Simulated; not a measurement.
Records of electronic-structure calculations. Some values are withheld and marked by numbers in brackets.

```json
{"subject": "Magnetic state of MnB from several starts", "lattice_ang": [[5.5632, 0.0, 0.0], [0.0, 2.9769, 0.0], [0.0, 0.0, 4.1472]], "atoms": [["Mn", 0.1759, 0.25, 0.1208], ["Mn", 0.3241, 0.75, 0.6208], ["Mn", 0.6759, 0.25, 0.3792], ["Mn", 0.8241, 0.75, 0.8792], ["B", 0.0341, 0.25, 0.6128], ["B", 0.4659, 0.75, 0.1128], ["B", 0.5341, 0.25, 0.8872], ["B", 0.9659, 0.75, 0.3872]], "method": "PBE; plane-wave spin-polarised DFT, collinear, PAW, self-consistent single point; PAW set soft_1 (and 2 further levels or steps)", "program": "unnamed code", "settings_of_one_run": "cutoff 420 eV, 6×10×8 k-mesh, Fermi-Dirac occupations, smearing width 0.05 eV, search for lower states off, start orbitals atoms, PAW set soft 1", "cost": "6 runs, 17 min in all on 8 threads of Arm Neoverse V2, shared host (the runs of this entry)", "notes": "Functional: PBE. The cell is a database entry; whether it is the phase that this substance takes at low temperature was not checked, so the results belong to this structure alone. The program’s own search for lower states was off in the run that this rests on.", "results": {"lowest_state_found": "ferromagnetic (initial ferri +++−)", "largest_site_moment_in_that_state": "[1]", "net_moment_a_cell_in_that_state": "7.62 μB", "next_state": "[2]"}}
```

Q: Give the missing entries.

[1] largest site moment in that state (MnB): 1.88 μB. Of the runs that finished, the ferromagnetic state from the start «ferri +++−» lies lowest, with moments up to 1.88 μB, 164 meV a magnetic atom below the next, an antiferromagnetic state.
[2] next state (MnB): antiferromagnetic, 164 meV a magnetic atom higher. Of the runs that finished, the ferromagnetic state from the start «ferri +++−» lies lowest, with moments up to 1.88 μB, 164 meV a magnetic atom below the next, an antiferromagnetic state.

[Logs and program files are shortened in this print: banners, set-up blocks, solver, clock and traceback lines can be left out without a mark of their own.]

[Logs are printed without paths, hosts, clocks, repeated set-up lines and the standing remarks that a program may print on its own settings, such as how far it seeks lower states.]

[Hosts, paths, dates, database ids (printed as entryN), source tags and the programs' standing remarks are cut or masked in the printed files.]

[Where a cell is said to come from a database of computed structures, the database is the Materials Project.]
